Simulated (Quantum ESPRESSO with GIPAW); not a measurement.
# 17O shielding of ZrO2 (Cubic zirconia) under strain

The database entry behind the starting cell differs from later determinations by our own check (about 0.5 % short), so it need not match the best structure at ambient conditions.

GIPAW runs (PBEsol, plane-wave PAW from pslibrary 1.0.0 recipes, cutoffs 55 and 330 Ry, one 8×8×8 mesh for all shielding runs; Quantum ESPRESSO with GIPAW, a patched development version; no spin-orbit coupling, no macroscopic shape term) on ZrO2 (Cubic zirconia), space group Fm-3m before straining. The cell below is strained along the z axis of the cell given, with the other two held, and the atoms were let relax in pw.x at each strain but kept their fractional coordinates.

```
Zr O
1.0
     0.00000    2.53500    2.53500
     2.53500    0.00000    2.53500
     2.53500    2.53500    0.00000
Zr O
1 2
Direct
  0.00000 0.00000 0.00000
  0.75000 0.75000 0.75000
  0.25000 0.25000 0.25000
```

The cell is an entry of the Crystallography Open Database; it need not be the form that is stable at ambient conditions.

The bonds are those of O (atom 2; bound to Zr4). One row is withheld.

| strain (%) | mean bond (Å) | σ_iso Zr (ppm) | σ_iso O (ppm) | span O (ppm) |
| --- | --- | --- | --- | --- |
| -2 | 2.1808 | 1822.45 | -204.22 | 12.8 |
| -1.5 | 2.1845 | 1818.43 | -204.98 | 9.5 |
| -1 | 2.1881 | 1814.13 | -205.86 | 6.3 |
| 0 | 2.1954 | 1804.92 | -208.00 | 0.0 |
| +0.5 | 2.1990 | ? | ? | ? |
| +1 | 2.2027 | 1794.77 | -210.63 | 6.1 |
| +2 | 2.2101 | 1783.71 | -213.76 | 12.1 |

**Task.** Fit σ_iso of O against strain, judge whether a straight line is enough, and predict the withheld row at +0.5 %.

1. With n = 6: Σx = -1.500, Σy = -1247.45, Σx² = 12.2500, Σxy = 283.620.

2. Slope b = (nΣxy − ΣxΣy)/(nΣx² − (Σx)²) = -2.38 ppm per %, intercept a = (Σy − bΣx)/n = -208.50 ppm.

3. Residuals (run less line), in the order of the table: -0.47, -0.04, +0.26, +0.50, +0.25, -0.50 ppm. They bend in one sense; the largest is 5.3 % of the range of σ, so a quadratic term is needed: σ = -208.00 − 2.385 x − 0.248 x², with residuals of 0.01 ppm or less.

4. At +0.5 % (inside the fitted range) the line gives -209.69 ppm and the parabola -209.25 ppm.

5. The run gives:

| strain (%) | mean bond (Å) | σ_iso Zr (ppm) | σ_iso O (ppm) | span O (ppm) |
| --- | --- | --- | --- | --- |
| +0.5 | 2.1990 | 1799.98 | -209.26 | 3.1 |

Prediction less run: the line misses by -0.43 ppm, the parabola by +0.01 ppm. By the parabola, a strain of +1 % changes σ of O by -2.63 ppm and one of −1 % by +2.14 ppm; the mean slope is -2.38 ppm per %, or 3.3 ppm for 0.01 Å of mean bond length. The shift moves the opposite way, scaled by the slope of a reference line. Over the table σ of Zr goes from 1822.45 to 1783.71 ppm. Zero strain is the database's lattice, not this functional's rest cell, and neither cutoff nor mesh was tested for the slopes. The omitted shape term, common to all sites, changes with strain too. This build of gipaw.x prints that it is not audited and that its numbers are no references by themselves. 17O is quadrupolar, so a real line also moves with the field gradient, which is not computed here. pw.x warned of eigenvalues not converged in some cycles of these runs, which then met the threshold.

Wall times in the study that this comes from, which may hold more runs than are used here (PBEsol, ZrO2, 3 atoms, k-mesh 8×8×8, cutoff 55 Ry), all on 4 MPI ranks of Arm Neoverse V1, shared host:

| program | run | runs | wall time |
| --- | --- | --- | --- |
| Quantum ESPRESSO's pw.x | SCF | 7 | 15 to 49 s each |
| Quantum ESPRESSO's gipaw.x | NMR shieldings | 7 | 68 s to 3.9 min each |

Each time is that of one step. Some steps read the files of earlier runs, which need not all be listed here.

[Banner, clock, file and message-heading lines were taken out of the pw.x and gipaw.x logs.]

[Logs are printed without paths, hosts, clocks, repeated set-up lines and the standing remarks that a program may print on its own settings, such as how far it seeks lower states.]

[Hosts, paths, dates, database ids (printed as entryN), source tags and the programs' standing remarks are cut or masked in the printed files.]

[This study's Quantum ESPRESSO runs used a patched development version (8.0dev).]
